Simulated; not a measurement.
# The substitutional impurity La_In in In2O3 (R-3c) at charge +1, part 2 of 2

How does the lattice of In2O3 (R-3c) respond to La_In at charge +1, and which states lie at the filling edge? The model is a cell of 80 host atoms with 1 In taken out and 1 La put in.

Plane-wave PAW DFT, r2SCAN; relaxation and single points of a defect supercell at fixed charge in a uniform background.

So far: Starting point; Geometry, r2SCAN.

## Step 3: Levels and charges at this geometry

Level of this step: plane-wave PAW DFT, r2SCAN; single point of a charged defect supercell on the structure relaxed with r2SCAN; PAW set soft_1.

Defect states can disperse in a cell of this size, so the energy is taken again at a 2×2×2 shifted mesh, on the relaxed structure. This run also reports how far each state near the gap is spread, and the spin density at the nuclei.

The sampling is now a 2×2×2 shifted mesh.

qp1_M1.point/input.yaml

```yaml
crystal:
  checkpoint: "../qp1_M1.relax.run"
  host: checkpoint
total_charge: 1
basis:
  ecutwfc: 500
  xc_grid: 2
hamiltonian:
  xc: r2scan
  pseudopotentials: { kind: paw, paw: { folder: soft_1 } }
kpoints:
  mp_grid: { grid: [2, 2, 2], shift: [0.5, 0.5, 0.5] }
magnetization:
  spin_polarized: true
  initial_magnetization: 1
  spin_locking: { lock_magnetization: hard }
scf:
  occupations: { method: fermi_dirac, width: 0.01 }
  max_iter: 80
output:
  forces: true
  eigenvalues: true
  charged_corrections:
    epsilon: [5.22, 5.22, 4.98]
    static_epsilon: [12.14, 12.14, 15.15]
    defect_position: [0.428533, 0.428533, 0.428533]
  eigenstates: { localisation: true }
  populations: true
  efg: {}
  band_densities: [{ bands: [v1, v1] }, { bands: [c1, c1] }]
  write_density: true
  write_potential: true
  volumetric_format: npy
checkpoint:
  read: "../qp1_M1.relax.run"
  write: "../qp1_M1.point.run"
  compress: false
  write_wavefunctions: false
  write_every: 100000
```

Command:

```bash
dft run input.yaml --threads 8 --pin off --max-ram 15073MiB --backend cpu --events-out ev --progress --plain --runs-dir out
```

Numbers of over 12 decimals in the logs are rounded to 6 here.

The log of the run:

```text
[...]
crystal.checkpoint: the structure is that of <dir>, a `relax` run, at its step 8: its result, under r2scan at a charge of 1 e; 80 atoms read, 0 with a starting moment; crystal.structure_sha256 for this input is
La: projections on atomic orbitals take those of the free atom [Kr 4d10] 4f0 5s2 5p6 5d1 6s2, of charge +0.00 (hamiltonian.pseudopotentials.projection_atoms); the dataset's partial waves leave at most 1.9e-5 of an orbital's norm unspanned inside its sphere
In, La: output.efg is read without spin–orbit coupling, which moves field gradients at and beside such atoms by some per cent and up to a factor of two; PAW files take it under magnetization.noncollinear and magnetization.spin_orbit
[...]
Crystal: 80 atoms, lattice volume = 1020.616 Å³
Basis set: ecut = 500 eV, 25859 PW (Γ), exchange–correlation on 180×180×180 points (8 copies of the dense FFT grid, shifted against one another)
Bands: 431, of which v1, the nominal top of the filled ones, is band 351 counted from 1 (350 counted from 0)
Symmetry: 1 space group operations
[...]
k-points: 4 of 8 (time reversal used)
[...]
Stability of the state it starts from, as read at its close in the collinear treatment: not read, because the mixer in use, unlike msr1, does not test its closes by its own steps (another_mixer); its run was given moments
Starting moments: Σ|m| = 1 μB on 80 of 80 sites; this step starts from the density that it was given
[...]
SCF iter   1: F=—  HF=-207559.068021 eV  |F-HF|=—  |Δ(HF+E_count)|=         —  Δρ=2.32e-3 (↑3.88e-4 ↓2.32e-3)  dr2=6.71e-2  dr2_τ=1.07e-3  dr2_m=1.21e-2  M=1.000 μB ∫|m|=1.196 μB  β_m=1.20  ethr=9.55e-6  ⟨swp⟩=4.2  Hψ=21558  notcnv=0
[...]
spin=Collinear: Kerker preconditioning applied to the charge; magnetization (m = ρ↑ − ρ↓) channel mixes plain (no charge-response kernel on spin).
SCF iter   2: F=—  HF=-207559.066906 eV  |F-HF|=—  |Δ(HF+E_count)|=   1.12e-3  Δρ=1.15e-3 (↑7.71e-4 ↓1.15e-3)  dr2=5.07e-2  dr2_τ=1.52e-4  dr2_m=5.39e-4  M=1.000 μB ∫|m|=1.190 μB  β_m=1.20  ethr=9.55e-6  ⟨swp⟩=2.1  Hψ=6889  notcnv=0  κ⁻¹=1.0e0(r=1)
[...]
SCF iter  20: F=-207559.067950 eV  HF=-207559.067951 eV  |F-HF|=1.79e-8  |Δ(HF+E_count)|=   6.64e-9  Δρ=7.38e-7 (↑7.38e-7 ↓7.01e-7)  dr2=3.07e-8  dr2_τ=2.15e-10  dr2_m=2.29e-10  M=1.000 μB ∫|m|=1.189 μB  ethr=8.10e-12  ⟨swp⟩=6.0  Hψ=17504  notcnv=0
SCF 1 converged in 20 iterations: F = -207559.067950 eV  dr2 = 3.07e-8
[...]
this state was not tested for a lower state beside it, because the mixer in use, unlike msr1, does not test its closes by its own steps (another_mixer; see scf.mixing.algorithm and scf.lower_state_search)
SCF converged after 20 iterations
Magnetization: 1.0000 μB (351.0000 up, 350.0000 down)
Absolute magnetization: 1.1920 μB (∫|ρ↑−ρ↓|, with the PAW one-centre terms)
[...]
Per-site moments (μB) at R_I (Å): [(-2.3906626099874553e-5, 0.878468), (0.022358, 0.938740), (7.80828365800064e-6, 0.876452), [... 77 left out ...]
Free energy (F): -207559.067950 eV
[...]
Internal energy: -207559.063499 eV  (E = F + TS)
E sigma→0 (E₀):  -207559.065725 eV
Entropy (-TS):   -0.004452 eV (-0.056 meV/atom)
Fermi energy:    8.688411 (↑ 9.796183, ↓ 8.688411) eV
[...]
--- Forces (eV/Å), atoms counted from 1 ---
  atom   1  In     0.01256173     0.01371389     0.04285935
  atom   2  La     0.05380025     0.03394694    -0.01265750
  [... 13 atoms left out ...]
  atom  16  O     -0.00112106     0.01477994    -0.02399098
  [... 2 atoms left out ...]
  atom  19  O      0.03271219     0.03671372     0.04542146
  [... 7 atoms left out ...]
  atom  27  O      0.00847606     0.01383961    -0.00805486
  atom  28  O     -0.08202898     0.04481177     0.01011862
  [... 16 atoms left out ...]
  atom  45  O      0.01516513    -0.00209409    -0.04154390
  [... 4 atoms left out ...]
  atom  50  O      0.06478080    -0.09468784    -0.00661314
  [... 3 atoms left out ...]
  atom  54  In    -0.03901633    -0.01718279    -0.02143334
  [... 9 atoms left out ...]
  atom  64  In     0.03916731    -0.03412927    -0.04456008
  [... 16 atoms left out ...]
  max |Σ_I F_I| component: 2.81e-4 eV/Å
--- PAW observables at the nuclei: V_zz in 10²¹ V/m², potentials from the cell's mean, atoms counted from 1 ---
  atom   1  In V_zz =    +4.735686   η = 0.0413   by run symmetry: allowed
            electrostatic potential = -7942.636410 V   contact ρ = 1198053.252577 e/Å³   contact ρ_s (e/Å³): all electrons -0.207295, valence -0.198374
  atom   2  La V_zz =   +10.054130   η = 0.8676   by run symmetry: allowed
[...]
atom  16  O  V_zz =    -5.140340   η = 0.6272   by run symmetry: allowed
[...]
atom  19  O  V_zz =    -3.977639   η = 0.5220   by run symmetry: allowed
[...]
atom  27  O  V_zz =    -5.090603   η = 0.6974   by run symmetry: allowed
[...]
atom  28  O  V_zz =    +4.223208   η = 0.9224   by run symmetry: allowed
[...]
atom  45  O  V_zz =    -4.157949   η = 0.6917   by run symmetry: allowed
[...]
atom  50  O  V_zz =    -4.690238   η = 0.9668   by run symmetry: allowed
[...]
atom  54  In V_zz =    +4.961273   η = 0.5538   by run symmetry: allowed
[...]
atom  64  In V_zz =    +4.695090   η = 0.5933   by run symmetry: allowed
[...]
F Makov-Payne    = n/a  (the rows are of the electrons' constant alone; dft place-levels tells what screens the charge)
[...]
--- Band table (eV; the first three rows and the last of 8) ---
[...]
[... further k-points left out ...]
--- Löwdin populations: 80 sites ---
  site symbol       q [e]    m [muB]
     0     In     11.7380    -0.0034
     1     La      9.9691     0.0119
  [... 13 atoms left out ...]
    15      O      6.7233     0.0449
  [... 2 atoms left out ...]
    18      O      6.6315     0.1926
  [... 7 atoms left out ...]
    26      O      6.7264     0.0327
    27      O      6.6634     0.0920
  [... 16 atoms left out ...]
    44      O      6.7156     0.0774
  [... 4 atoms left out ...]
    49      O      6.6698     0.0791
  [... 3 atoms left out ...]
    53     In     11.7369    -0.0039
  [... 9 atoms left out ...]
    63     In     11.7368    -0.0053
  [... 16 atoms left out ...]
  spilling = 0.003625 (of n_electrons = 701.000000)
--- Band densities, each state counted as filled ---
  window                                       electrons  max residual (eV)  cut levels
  bands: [v1, v1]                    1.000000 + 1.000000             3.5e-5           0
  bands: [c1, c1]                    1.000000 + 1.000000             9.8e-5           0
```

The job ended after 9 min (8 threads of Arm Neoverse V1, shared host; peak memory 11 GiB).

The column dr2 measures how far the density is from self-consistency, as an energy; F and HF (Harris–Foulkes) agree once it is small.

Under r2SCAN at a 2×2×2 shifted mesh the largest force component on this structure is 0.10 eV/Å.

States next to the filling edge at the first k-point, on the run's own zero (eigenstates.tsv). The participation number counts the atoms that a state is spread over, of 80; bands count from 0.

| spin | band | energy (eV) | occupation | participation | largest share on | share |
| --- | --- | --- | --- | --- | --- | --- |
| down | 344 | 8.551 | 1.00 | 40.5 | O27 | 0.04 |
| down | 345 | 8.568 | 1.00 | 43.1 | O48 | 0.05 |
| down | 346 | 8.574 | 1.00 | 43.1 | O46 | 0.05 |
| down | 347 | 8.579 | 1.00 | 42.1 | O9 | 0.06 |
| down | 348 | 8.584 | 1.00 | 42.4 | O56 | 0.05 |
| down | 349 | 8.687 | 0.52 | 18.1 | O50 | 0.13 |
| down | 350 | 8.779 | 0.00 | 11.8 | O19 | 0.20 |
| down | 351 | 11.006 | 0.00 | 79.0 | In72 | 0.01 |
| down | 352 | 12.794 | 0.00 | 78.7 | O30 | 0.02 |
| down | 353 | 14.004 | 0.00 | 73.6 | O30 | 0.02 |
| down | 354 | 14.059 | 0.00 | 71.7 | In74 | 0.02 |
| up | 345 | 8.534 | 1.00 | 49.4 | O69 | 0.04 |
| up | 346 | 8.549 | 1.00 | 39.9 | O8 | 0.06 |
| up | 347 | 8.552 | 1.00 | 41.8 | O10 | 0.06 |
| up | 348 | 8.554 | 1.00 | 39.9 | O9 | 0.06 |
| up | 349 | 8.573 | 1.00 | 43.2 | O26 | 0.05 |
| up | 350 | 8.587 | 1.00 | 39.9 | O50 | 0.06 |
| up | 351 | 10.991 | 0.00 | 78.9 | In12 | 0.01 |
| up | 352 | 12.779 | 0.00 | 78.7 | O30 | 0.02 |
| up | 353 | 13.986 | 0.00 | 73.5 | O30 | 0.02 |
| up | 354 | 14.040 | 0.00 | 73.3 | In63 | 0.02 |
| up | 355 | 14.052 | 0.00 | 65.6 | In74 | 0.03 |

Valence electrons by atom (Löwdin), nearest atoms first, with the excess over far atoms of the same element, which can also hold differences between inequivalent host sites (the log counts sites from 0):

| atom | distance from the centre (Å) | electrons | excess |
| --- | --- | --- | --- |
| La2 | 0.28 | 9.969 | - |
| O45 | 2.28 | 6.716 | -0.062 |
| O16 | 2.31 | 6.723 | -0.054 |
| O27 | 2.32 | 6.726 | -0.051 |
| O50 | 2.34 | 6.670 | -0.108 |
| O28 | 2.35 | 6.663 | -0.114 |
| O19 | 2.41 | 6.631 | -0.146 |
| In1 | 3.10 | 11.738 | 0.009 |

The largest moments in the atoms' spheres: O19 0.18, O78 0.12, O28 0.08, O50 0.07, O45 0.07, O80 0.06 μB.

Isotropic hyperfine couplings from the contact spin densities (Fermi contact term with core polarisation, no dipolar part), the largest:

| atom | isotope | distance from the centre (Å) | contact spin density (e/Å³) | A (MHz) |
| --- | --- | --- | --- | --- |
| In71 | 115In | 6.59 | -1.40 | -204.5 |
| In33 | 115In | 4.04 | -0.635 | -92.7 |
| In53 | 115In | 4.02 | -0.351 | -51.2 |
| In63 | 115In | 4.04 | -0.327 | -47.8 |
| In34 | 115In | 3.34 | -0.316 | -46.2 |
| In64 | 115In | 3.31 | -0.314 | -45.9 |
| In11 | 115In | 3.73 | -0.296 | -43.2 |
| In52 | 115In | 5.50 | -0.275 | -40.1 |
| In21 | 115In | 3.70 | -0.274 | -40.0 |
| In43 | 115In | 3.99 | -0.255 | -37.3 |

Spin density in the ac plane at fractional y = 0.429, through the centre, with atoms of La and O and In within 0.45 Å of it.

Ten even steps from '0' (0.00 e/Å³) to '9' (0.13 e/Å³), each cell a mean:
```
000000000000000000000000000000000
000000000000000000000000000000000
000000000000000000000000000000000
000000000000000000000000000000000
000000000000000000000000000000000
000000000000000000000000000000000
000000121000000000000000000000000
000000012310000000000000000000000
000000003962000000000000000000000
000000000231000000000000000000000
000000000000000000000000000000000
000000000000000000000000000000000
000000000000110000000000000000000
000000000000000010000000000000000
000000000000000011000000000000000
000000000000000000000000000000000
000000000000000000000000000000000
000000000000000110000000000000000
000000000000000011000000000000000
000000000000000011000000000000000
000000000000000001000000000000000
000000000000000000000000000000000
000000000000000000000000000000000
000000000000000000000000000000000
```
Columns run along a (11.6 Å), rows up along c (11.6 Å). Atoms in or near the plane, at fractional coordinates: La at (0.43, 0.44), O at (0.27, 0.13), In at (0.43, 0.93), O at (0.24, 0.65), In at (0.93, 0.43), O at (0.77, 0.13), In at (0.93, 0.93), O at (0.77, 0.62).

Valence density in the ac plane at fractional y = 0.429, through the centre, with atoms of La and O and In within 0.45 Å of it. It is the smooth field of the valence electrons, not physical close to the nuclei.

Ten steps, logarithmic in the rise over the least value, from '0' (0.03 × 1e0 e/Å³) to '9' (9.68 × 1e0 e/Å³), each cell a mean:
```
200001222225798631000012222368875
421001233324799963100012333258998
521000123332468874210012343225888
421000123332124553100001233222455
210000122322122322100001233211233
431001233322123543200011233222345
753112456432124676420012443221246
664211467753112467531113566421135
344311246764200234432112477642012
112211113443210011222111246642100
000000001133443100000100013333100
000001110124565431000011111356531
200001222124666653100012221368875
421001233323566665200013332258998
631000133322345665310012343225888
421000123322123444310001233212355
221000123332112332100001233211233
531000123332123554200011233322345
763101234432123676421012443321246
665311246653112467642113566421125
344321135775310134432112477642002
012211113565320001222111246642100
000000001233321000000100013333200
000000111124554200000011111355531
```
Columns run along a (11.6 Å), rows up along c (11.6 Å). Atoms in or near the plane, at fractional coordinates: La at (0.43, 0.44), O at (0.27, 0.13), In at (0.43, 0.93), O at (0.24, 0.65), In at (0.93, 0.43), O at (0.77, 0.13), In at (0.93, 0.93), O at (0.77, 0.62).

Electrostatic potential energy in the ac plane at fractional y = 0.429, through the centre, with atoms of La and O and In within 0.45 Å of it. With pseudopotentials it is smooth inside the atoms' cores, unlike the true potential.

Ten even steps from '0' (-26 eV) to '9' (15 eV), each cell a mean:
```
899999999973000268999999998510004
489999999985100016999999999730000
268999988898510004899999889973000
478999887789874335899998778898532
889999986678998888899998766789988
799999988767899778999999865689986
269999865788899424899999887789983
347999940179999832589999634799997
988889984258999998888899830389999
999988999888889999998889985489999
999999999876556899999999998878899
999999999873000368999999998632368
899999999973013016899999998610004
489999999986204302789999999730000
268999998998730001589999889973000
468999887789986434689998878898632
889999876568999888889998766789988
799999987657899778999999875679986
258999998777899513799999887788983
337999984368999842489999634799997
988889996116999998888999831389999
999988999756999999998899985589999
999999999988789999999999999878899
999999999975335799999999998632468
```
Columns run along a (11.6 Å; values clipped at the 3rd and 97th percentile), rows up along c (11.6 Å). Atoms in or near the plane, at fractional coordinates: La at (0.43, 0.44), O at (0.27, 0.13), In at (0.43, 0.93), O at (0.24, 0.65), In at (0.93, 0.43), O at (0.77, 0.13), In at (0.93, 0.93), O at (0.77, 0.62).

From the caveats of place-levels on the r2SCAN run of this state at a 2×2×2 shifted mesh, each cut to its opening words:

- charge +1 (1 μB): it parts from the run at its places by a charge that spreads by about 2.8 Å along one vector (1.6 Å or more is wide), by its potential at epsilon [5.22, 5.22, [...]
- charge +1 (1 μB): its displacements don't fall off away from the defect: farther atoms stand 0.016 Å off the host's places
- charge +1 (1 μB): flagged: stability check not made

## Step 4: Summary of results

```yaml
charge: +1
total_moment: 1.00 μB, locked in the input
energy_gained_in_the_first_finished_relaxation_of_this_state_as_set_up: 2.67 eV, from the randomly displaced start
largest_displacement_from_the_ideal_sites: 0.31 Å
neighbours_of_la2: O 2.28, O 2.28, O 2.28, O 2.49, O 2.49, O 2.51 Å
move_of_la2_off_its_site: 0.27 Å
states_at_the_filling_edge: filled in part
largest_moment_in_an_atom_s_sphere: 0.18 μB on O19
```

What this shows: At charge +1 the cell relaxes by 2.67 eV from its start (a figure that depends in part on that start) in its first finished relaxation; after the last one (r2SCAN) atoms stand up to 0.31 Å from the ideal sites. place-levels (r2SCAN) holds charge +1 at 1 μB, and puts (+1/0) at -0.01 eV above the valence top, with a gap of 1.80 eV. The energy fell by 2.670 eV from the randomly displaced start; against the sites as typed, O19 ends farthest off, by 0.31 Å, once the mean shift is taken out. Against a neutral run at the same places, place-levels reads the difference in charge as wide (2.84 Å where it is widest against the cell, wide from 1.57 Å); the carrier so read can be that of either run. Under r2SCAN at a 2×2×2 shifted mesh, some levels at the filling edge are filled in part, under a smearing of 0.01 eV. Keep in mind: r2SCAN makes the gap too small and tends to spread out bound carriers; spin–orbit coupling, which can matter with heavy atoms, is left out.

[Logs are printed without paths, hosts, clocks, repeated set-up lines and the standing remarks that a program may print on its own settings, such as how far it seeks lower states.]

[Hosts, paths, dates, database ids (printed as entryN), source tags and the programs' standing remarks are cut or masked in the printed files.]

[A defect's name tells the site on which it was built; relaxed atoms can leave that site.]

[For some hosts the program warned that the k-mesh of the response run may be too coarse for force constants and the static dielectric constant; such warnings are not shown here.]
